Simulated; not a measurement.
# GaN (F-43m): modes against uniaxial strain along [110], part 2 of 3

Aim: how do the optical modes of GaN (F-43m) shift and split under this strain?

DFT PBE, scalar-relativistic, plane waves, PAW; PAW set soft_1.

So far. Step 3 (Tight relaxation): The forces vanish by symmetry and the pressure is 0.006 GPa, within the tolerances set. The cell now holds 11.77 Å³/atom.

### 4. Zone-centre response at rest

The modes at rest are the reference of the series, and the response to a field gives the dielectric tensor and the Born charges.

input.yaml reads:

```yaml
crystal:
  lattice:
    - [0.0, 2.2744141174, 2.2744141174]
    - [2.2744141174, 0.0, 2.2744141174]
    - [2.2744141174, 2.2744141174, 0.0]
  atoms:
    - { symbol: "N", position: [0.25, 0.25, 0.25] }
    - { symbol: Ga, position: [0.0, 0.0, 0.0] }
kpoints:
  mp_grid: { grid: [16, 16, 16] }
hamiltonian:
  xc: pbe
  pseudopotentials: { kind: paw, paw: { folder: soft_1 } }
scf:
  occupations: { method: fixed }
output:
  eigenvalues: true
phonons:
  method: dfpt
  dielectric: true
  rigid_motions: translations
```

Started as:

```sh
$ dft run input.yaml --threads 4 --pin off --max-ram 10240MiB --backend cpu --events-out ev --progress --plain --runs-dir out
```

Numbers of over 12 decimals in the logs are rounded to 6 here.

The program printed:

```text
[...]
Crystal: 2 atoms, lattice volume = 23.531 Å³
Basis set: ecut = 420 eV, 459 PW (Γ), exchange–correlation on 48×48×48 points (8 copies of the dense FFT grid, shifted against one another)
Bands: 13, of which v1, the nominal top of the filled ones, is band 9 counted from 1 (8 counted from 0)
Symmetry: 24 space group operations
k-points: 621 of 4096 (irreducible under 4 space group operations, time reversal used)
[...]
SCF iter   1: F=—  HF=-4168.554880 eV  |F-HF|=—  |Δ(HF+E_count)|=         —  Δρ=1.08e-1  dr2=2.40e0  ethr=3.10e-3  ⟨swp⟩=4.0  Hψ=35708  notcnv=0  defer=1070
[...]
SCF iter   9: F=-4167.913027 eV  HF=-4167.913027 eV  |F-HF|=9.09e-13  |Δ(HF+E_count)|=  2.36e-11  Δρ=5.95e-8  dr2=7.11e-13  ethr=1.00e-12  ⟨swp⟩=5.8  Hψ=39887  notcnv=0
SCF 1 converged in 9 iterations: F = -4167.913027 eV  dr2 = 7.11e-13
[...]
DFPT response loops at Γ: preconditioner auto → none (the input reference at scf.mixing.eps_inf says where Resta's filter doesn't serve); β = 0.50; Broyden in place of MSR1
── the response to a field inside a basis, on 16×16×16 k-points: an SCF that follows is theirs, and a resumed run solves both again ──
Bands: 10, of which v1, the nominal top of the filled ones, is band 9 counted from 1 (8 counted from 0)
k-points: 408 of 4096 (irreducible under 6 space group operations, time reversal used)
[...]
Eigensolver: Dense (408 Hₖ)
SCF iter   1: F=—  HF=-4167.914080 eV  |F-HF|=—  |Δ(HF+E_count)|=         —  Δρ=4.19e-4  dr2=1.15e-5  ethr=1.00e-1
[...]
SCF iter   4: F=-4167.914084 eV  HF=-4167.914084 eV  |F-HF|=4.18e-8  |Δ(HF+E_count)|=   1.36e-6  Δρ=1.97e-5  dr2=6.78e-8  ethr=1.15e-8
SCF 1 converged in 4 iterations: F = -4167.914084 eV  dr2 = 6.78e-8
[...]
SCF converged after 9 iterations
Free energy (F): -4167.913027 eV
[...]
Internal energy: -4167.913027 eV  (E = F + TS)
E sigma→0 (E₀):  -4167.913027 eV
Fermi energy:    9.223664 eV
[...]
--- Band table (eV; the first three rows and the last of 621) ---
  k-point 0: bands = [... 5 lower, -3.9484, 9.2237, 9.2237, 9.2237, 10.7650, 19.3677, 19.3677, 19.3677]
  k-point 1: bands = [... 5 lower, -3.9490, 8.6884, 9.1823, 9.1823, 11.2101, 19.1483, 19.4340, 19.4340]
  k-point 2: bands = [... 5 lower, -3.9498, 7.6900, 9.0676, 9.0676, 11.9376, 18.6594, 19.5969, 19.5969]
  k-point 620: bands = [... 5 lower, -1.9924, 3.6336, 5.6539, 5.7229, 15.3887, 17.3337, 19.2756, 20.2192]
--- Phonons (Γ-DFPT): 2 representative perturbations + reference, on 621 of 4096 k-points (Σ response iterations 6) ---
  k mesh reduced under 4 symmetry operations, with k and −k counted as one. Each operation leaves every solved perturbation unchanged. A smaller set is not considered because the run solves the response to a homogeneous field
  ASR residual: 2.725e-5 → 0.000e0 eV/Å²; symmetrization residual: 7.237e-7 eV/Å²
  ASR residual per site (eV/Å²): 1.21e-5 2.73e-5
  Γ frequencies (cm⁻¹): 0.00 0.00 0.00 515.99 515.99 515.99
  ε∞ (high-frequency dielectric tensor):
        6.144631    -0.000000    -0.000000
       -0.000000     6.144631     0.000000
       -0.000000     0.000000     6.144631
  ε⁰ (static dielectric tensor: ions relaxed, cell fixed):
       10.999777     0.000000    -0.000000
        0.000000    10.999777     0.000000
       -0.000000     0.000000    10.999777
  ε⁰ − ε∞ (ionic part):
        4.855146     0.000000    -0.000000
        0.000000     4.855146     0.000000
       -0.000000     0.000000     4.855146
  softest optical mode at Γ: 515.99 cm⁻¹; the repairs (sum rule, projections) moved no ω² at Γ by more than (0.56 cm⁻¹)²
  Born effective charges Z* (e; rows j = field, columns β = displacement):
    site 0:
        -2.68518   -0.00000    0.00000
        -0.00000   -2.68518   -0.00000
         0.00000   -0.00000   -2.68518
    site 1:
         2.68518    0.00000   -0.00000
         0.00000    2.68518    0.00000
        -0.00000    0.00000    2.68518
  Z* charge neutrality: 4.921e-5 e pre-enforcement
  solved inside a basis spanned on kpoints, on 16×16×16 k-points, its susceptibility summed on 20×20×20: ε∞ is read to err by 1.6e-2, Z* by 1.3e-2 e (field_mesh: kpoints solves on kpoints); Z* is corrected for what the basis lacks
  optical modes at Γ without the LO–TO term, one row a degenerate level:
      ω (cm⁻¹)  modes    IR ((D/Å)²/amu)
        515.99      3            42.7850
  optical modes at Γ + LO–TO along q̂ = [1.0000, 0.0000, 0.0000]:
      ω (cm⁻¹)  modes    IR ((D/Å)²/amu)
        515.99      2            28.5233
        690.38      1            14.2617
  optical modes at Γ + LO–TO along q̂ = [0.0000, 1.0000, 0.0000]:
      ω (cm⁻¹)  modes    IR ((D/Å)²/amu)
        515.99      2            28.5233
        690.38      1            14.2617
  optical modes at Γ + LO–TO along q̂ = [0.0000, 0.0000, 1.0000]:
      ω (cm⁻¹)  modes    IR ((D/Å)²/amu)
        515.99      2            28.5233
        690.38      1            14.2617
```

Wall time 28 s (4 threads of Intel Xeon Platinum 8375C at 2.90GHz (Ice Lake), shared host); peak memory 1.1 GiB.

Numbers from this step:

* sum-rule residual before enforcement: 2.73e-5 eV/Å²
* miss of the charge sum rule: 4.92e-5 e
* estimated error of the dielectric tensor: 0.01615
* estimated error of the Born charges: 0.01347 e
* point group: -43m
* highest optical mode at the zone centre (no LO-TO term): 516.0 cm⁻¹
* lowest optical zone-centre mode: 516.0 cm⁻¹
* mean high-frequency dielectric constant: 6.145
* largest Born charge (third of the trace): -2.685 e
* mean static dielectric constant: 11.00
* top of the zone-centre spectrum with the field: 690.4 cm⁻¹

Without the LO-TO term. Patterns of degenerate modes are one choice out of their space. Modes at Γ, with each element's share of the kinetic energy:

```csv
mode,frequency (cm⁻¹),symmetry,N %,Ga %
1,0.0,acoustic,17,83
2,0.0,acoustic,17,83
3,0.0,acoustic,17,83
4,516.0,T2,83,17
5,516.0,T2,83,17
6,516.0,T2,83,17
```

Displacements in mode 4 (516.0 cm⁻¹), the largest set to 1:
```
N1   0.00 -0.91  1.00
Ga2  0.00  0.18 -0.20
```

Optical modes at the zone centre, without and with the macroscopic field of the longitudinal modes; each column is sorted by frequency, so a row need not hold one and the same mode. Modes with and without the field, by row:

```csv
rank among optical modes,no field (cm⁻¹),"q along (1, 0, 0) (cm⁻¹)"
1,516,516
2,516,516
3,516,690.4
```

Born charge (rows field, columns displacement) (e), principal values of the symmetric part by kind of site:

```
atom  atoms with these values    low  middle   high   mean
  N1                        1  -2.69   -2.69  -2.69  -2.69
 Ga2                        1   2.69    2.69   2.69   2.69
```

In full for Ga2:

```
2.69 0.00 0.00
0.00 2.69 0.00
0.00 0.00 2.69
```

High-frequency dielectric tensor:

```
6.14 0.00 0.00
0.00 6.14 0.00
0.00 0.00 6.14
```

Static dielectric tensor (ions relaxed, fixed cell):

```
11.00  0.00  0.00
 0.00 11.00  0.00
 0.00  0.00 11.00
```

Transverse modes. Lines of the infrared spectrum (strongest = 100):

```csv
position (cm⁻¹),label,relative intensity
516,T2,100
```

Before it was imposed, the acoustic sum rule was missed by 2.7e-5 eV/Å² and the charge sum rule by 4.9e-5 e. Small misses are needed for a sound result but don't prove that mesh and cutoff are converged. The lowest optical mode is real, 516 cm⁻¹.

### 5. Relaxation of a member: uniaxial strain of +4 % along [110]

The cell takes a uniaxial strain of +4 % along [110]. The strained length and the angles are held, while the rest of the cell and the atoms relax.

input.yaml, the sections that differ from step 4:

```yaml
crystal:
  lattice:
    - [0.042647175, 2.3227435072, 2.2354851839]
    - [2.3227435072, 0.042647175, 2.2354851839]
    - [2.3653906822, 2.3653906822, 0.0]
  atoms:
    - { symbol: "N", position: [0.248220823, 0.248220823, 0.251779177] }
    - { symbol: Ga, position: [0.001779177, 0.001779177, -0.001779177] }
  conventional_axes: [[0, 0, 1], [1, -1, 0], [1, 1, -1]]
output:
  forces: true
  stress: true
  eigenvalues: true
relax:
  adjacent_minimum: "off"
  f_tol: 0.001
  max_steps: 60
  cell: { stress_tol: 0.01, fix: [a, angles] }
# kpoints, hamiltonian, scf: as in step 4
# phonons: removed
```

The program printed:

```text
[...]
Crystal: 2 atoms, lattice volume = 24.113 Å³
Basis set: ecut = 420 eV, 487 PW (Γ), exchange–correlation on 48×48×48 points (8 copies of the dense FFT grid, shifted against one another)
Bands: 13, of which v1, the nominal top of the filled ones, is band 9 counted from 1 (8 counted from 0)
Symmetry: 4 space group operations
[...]
k-points: 621 of 4096 (time reversal used)
[...]
--- Relaxed structure (5 steps of the walk, 5 accepted, 2 SCFs on fresh bases) ---
[...]
cell:  # Å, volume = 23.9902 Å³
    - [0.041627, 2.323764, 2.222077]
    - [2.323764, 0.041627, 2.222077]
    - [2.3653906822, 2.3653906822, 1.4092319956880612e-18]
  atoms:
    - { symbol: N, position: [0.247687, 0.247687, 0.252313] }
    - { symbol: Ga, position: [0.00231276, 0.00231276, -0.00231276] }
[key lines of the parts left out:]
SCF converged after 5 iterations
Free energy (F): -4167.883914 eV
Fermi energy:    9.057928 eV
P = ⅓ Tr σ = -3.2406 GPa (-32.406 kbar)
```

Elapsed: 21 s, on 4 threads; peak memory 0.63 GiB.

The steps of the relaxation:

```csv
step,energy less that of the first step (eV),largest force component (eV/Å),pressure (GPa),volume (Å³)
1,0.0000,0.0479,-3.96,24.11
2,-0.0006,0.0350,-3.49,24.04
3,-0.0008,0.0104,-3.21,23.99
4,-0.0008,0.0002,-3.24,23.99
5*,-0.0006,0.0001,-3.25,23.99
6,-0.0006,0.0000,-3.24,23.99
7*,-0.0006,0.0000,-3.24,23.99
```

Relaxation steps marked * repeat the geometry before them on a plane-wave basis chosen anew for their cell, so energy and pressure can jump there.

The run keeps the 4 symmetry operations that it works with, so distortions that break them were not tested.

| conventional cell, symmetrised | before | after | change |
| --- | --- | --- | --- |
| a (Å) | 3.225 | 3.227 | +0.1 % |
| b (Å) | 3.345 | 3.345 | +0.0 % |
| c (Å) | 4.471 | 4.444 | -0.6 % |
| volume (Å³/atom) | 12.06 | 12.00 | -0.5 % |

Final coordinates:

```
N Ga
1.0
     0.04163    2.32376    2.22208
     2.32376    0.04163    2.22208
     2.36539    2.36539    0.00000
N Ga
1 1
Cartesian
  1.1827 1.1827 1.1008
  0.0000 0.0000 0.0103
```

Numbers from this step:

- pressure: -3.241 GPa
- gap on the k-mesh: 1.273 eV
- volume per atom: 12.00 Å³

The largest force component left is 0.031 meV/Å.

### 6. Modes of this member: uniaxial strain of +4 % along [110]

The zone-centre modes follow for uniaxial strain of +4 % along [110].

input.yaml, the sections that differ from step 5:

```yaml
crystal:
  lattice:
    - [0.041627117, 2.3237635652, 2.222076598]
    - [2.3237635652, 0.041627117, 2.222076598]
    - [2.3653906822, 2.3653906822, 0.0]
  atoms:
    - { symbol: "N", position: [0.2476872411, 0.2476872411, 0.2523127589] }
    - { symbol: Ga, position: [0.0023127589, 0.0023127589, -0.0023127589] }
output:
  eigenvalues: true
phonons:
  method: dfpt
# kpoints, hamiltonian, scf: as in step 5
# relax: removed
```

The program printed:

```text
zone centre: on kpoints.mp_grid the ground state, and the responses unless they are solved on pairs of k-points, stand on 1098 of the mesh's 4096 k-points, reduced under 2 symmetry operations, with k and −k counted as one. Each operation leaves every solved displacement unchanged or reverses it
[...]
Crystal: 2 atoms, lattice volume = 23.990 Å³
Basis set: ecut = 420 eV, 487 PW (Γ), exchange–correlation on 48×48×48 points (8 copies of the dense FFT grid, shifted against one another)
Bands: 13, of which v1, the nominal top of the filled ones, is band 9 counted from 1 (8 counted from 0)
Symmetry: 4 space group operations
k-points: 1098 of 4096 (irreducible under 2 space group operations, time reversal used)
[...]
SCF iter   1: F=—  HF=-4168.500280 eV  |F-HF|=—  |Δ(HF+E_count)|=         —  Δρ=1.06e-1  dr2=2.32e0  ethr=3.10e-3  ⟨swp⟩=4.0  Hψ=62898  notcnv=0  defer=1959
[...]
SCF iter   9: F=-4167.883914 eV  HF=-4167.883914 eV  |F-HF|=9.09e-12  |Δ(HF+E_count)|=  3.33e-10  Δρ=2.31e-7  dr2=1.28e-11  ethr=1.00e-12  ⟨swp⟩=6.8  Hψ=74722  notcnv=0
SCF 1 converged in 9 iterations: F = -4167.883914 eV  dr2 = 1.28e-11
[...]
SCF converged after 9 iterations
Free energy (F): -4167.883914 eV
[...]
Internal energy: -4167.883914 eV  (E = F + TS)
E sigma→0 (E₀):  -4167.883914 eV
Fermi energy:    9.057926 eV
[...]
--- Band table (eV; the first three rows and the last of 1098) ---
  k-point 0: bands = [... 5 lower, -4.2428, 8.7930, 8.9756, 9.0579, 10.3313, 18.6646, 18.9230, 19.3889]
  k-point 1: bands = [... 5 lower, -4.2426, 8.3080, 8.9333, 8.9543, 10.8005, 18.5268, 18.9397, 19.4320]
  k-point 2: bands = [... 5 lower, -4.2416, 7.3158, 8.8162, 8.8494, 11.5477, 18.0983, 19.1256, 19.5244]
  k-point 1097: bands = [... 5 lower, -2.3893, 3.3238, 5.9743, 6.4248, 12.0591, 14.9465, 20.7057, 22.1186]
[...]
ASR residual: 1.243e-4 → 0.000e0 eV/Å²; symmetrization residual: 1.044e-6 eV/Å²
  ASR residual per site (eV/Å²): 1.24e-4 4.98e-5
  Γ frequencies (cm⁻¹): 0.00 0.00 0.00 484.56 494.07 519.27
  non-analytic LO–TO correction: not included (Born effective charges unavailable; polar crystals: no LO–TO splitting at Γ)
```

Elapsed: 25 s, on 4 threads; peak memory 1.3 GiB.

This step gave:

* sum-rule residual before enforcement: 1.24e-4 eV/Å²
* point group: mm2
* highest optical mode at the zone centre (no LO-TO term): 519.3 cm⁻¹
* lowest optical zone-centre mode: 484.6 cm⁻¹

Without the LO-TO term. Patterns of degenerate modes are one choice out of their space. The modes at Γ (shares of kinetic energy by element, %):

```
mode  frequency (cm⁻¹)  symmetry  N %  Ga %
   1               0.0  acoustic   17    83
   2               0.0  acoustic   17    83
   3               0.0  acoustic   17    83
   4             484.6        B2   83    17
   5             494.1        A1   83    17
   6             519.3        B1   83    17
```

Displacements in mode 4 (484.6 cm⁻¹), the largest set to 1:
```
N1   1.00  1.00  0.00
Ga2 -0.20 -0.20  0.00
```

Displacements in mode 6 (519.3 cm⁻¹), the largest set to 1:
```
N1   1.00 -1.00  0.00
Ga2 -0.20  0.20  0.00
```

Without the LO-TO term the lowest optical mode is real, 485 cm⁻¹, and the highest lies at 519.3 cm⁻¹.

### 7. Relaxation of a member: uniaxial strain of -4 % along [110]

The cell takes a uniaxial strain of -4 % along [110]. The strained length and the angles are held, while the rest of the cell and the atoms relax.

input.yaml, the sections that differ from step 6:

```yaml
crystal:
  lattice:
    - [-0.0430986814, 2.226536234, 2.3114248593]
    - [2.226536234, -0.0430986814, 2.3114248593]
    - [2.1834375526, 2.1834375526, 0.0]
  atoms:
    - { symbol: "N", position: [0.2520385114, 0.2520385114, 0.2479614886] }
    - { symbol: Ga, position: [-0.0020385114, -0.0020385114, 0.0020385114] }
  conventional_axes: [[0, 0, 1], [1, -1, 0], [1, 1, -1]]
output:
  forces: true
  stress: true
  eigenvalues: true
relax:
  adjacent_minimum: "off"
  f_tol: 0.001
  max_steps: 60
  cell: { stress_tol: 0.01, fix: [a, angles] }
# kpoints, hamiltonian, scf: as in step 6
# phonons: removed
```

The program printed:

```text
[...]
Crystal: 2 atoms, lattice volume = 22.909 Å³
Basis set: ecut = 420 eV, 451 PW (Γ), exchange–correlation on 48×48×48 points (8 copies of the dense FFT grid, shifted against one another)
Bands: 13, of which v1, the nominal top of the filled ones, is band 9 counted from 1 (8 counted from 0)
Symmetry: 4 space group operations
[...]
k-points: 621 of 4096 (time reversal used)
[...]
k-point 620: bands = [... 5 lower, -2.0735, 3.1486, 6.8334, 7.3788, 13.0326, 16.7168, 20.8412, 23.4289]
--- Relaxed structure (5 steps of the walk, 5 accepted, 2 SCFs on fresh bases) ---
[...]
cell:  # Å, volume = 23.0126 Å³
    - [-0.042414, 2.225852, 2.323275]
    - [2.225852, -0.042414, 2.323275]
    - [2.1834375526, 2.1834375526, 0.0]
  atoms:
    - { symbol: N, position: [0.252770, 0.252770, 0.247230] }
    - { symbol: Ga, position: [-0.00277034, -0.00277034, 0.00277034] }
[key lines of the parts left out:]
SCF converged after 5 iterations
Free energy (F): -4167.879156 eV
Fermi energy:    9.768891 eV
P = ⅓ Tr σ = 3.9115 GPa (39.115 kbar)
```

The job ended after 21 s (4 threads; peak memory 0.63 GiB).

Step by step:

```
step  energy less that of the first step (eV)  largest force component (eV/Å)  pressure (GPa)  volume (Å³)
   1                                   0.0000                          0.0983            4.87        22.91
   2                                  -0.0005                          0.0688            4.28        22.97
   3                                  -0.0007                          0.0176            3.89        23.01
   4                                  -0.0007                          0.0009            3.91        23.01
  5*                                  -0.0009                          0.0009            3.92        23.01
   6                                  -0.0009                          0.0000            3.91        23.01
  7*                                  -0.0009                          0.0000            3.91        23.01
```

Relaxation steps marked * repeat the geometry before them on a plane-wave basis chosen anew for their cell, so energy and pressure can jump there.

Forces are held to the 4 operations that the run works with; a distortion that breaks them can't arise in this run.

```csv
"conventional cell, symmetrised",before,after,change
a (Å),3.088,3.088,-0.0 %
b (Å),3.210,3.208,-0.1 %
c (Å),4.623,4.647,+0.5 %
volume (Å³/atom),11.45,11.51,+0.5 %
```

The relaxed structure:

```xyz
2
Lattice="-0.0424 2.2259 2.3233 2.2259 -0.0424 2.3233 2.1834 2.1834 0.0000" Properties=species:S:1:pos:R:3 pbc="T T T"
N     1.0917    1.0917    1.1745
Ga    0.0000    0.0000   -0.0129
```

Numbers from this step:

```
pressure          : 3.911 GPa
gap on the k-mesh : 1.435 eV
volume per atom   : 11.51 Å³
```

The largest force component left is 0.014 meV/Å.

[end of part 2 of 3]

[Logs are printed without paths, hosts, clocks, repeated set-up lines and the standing remarks that a program may print on its own settings, such as how far it seeks lower states.]

[Hosts, paths, dates, database ids (printed as entryN), source tags and the programs' standing remarks are cut or masked in the printed files.]
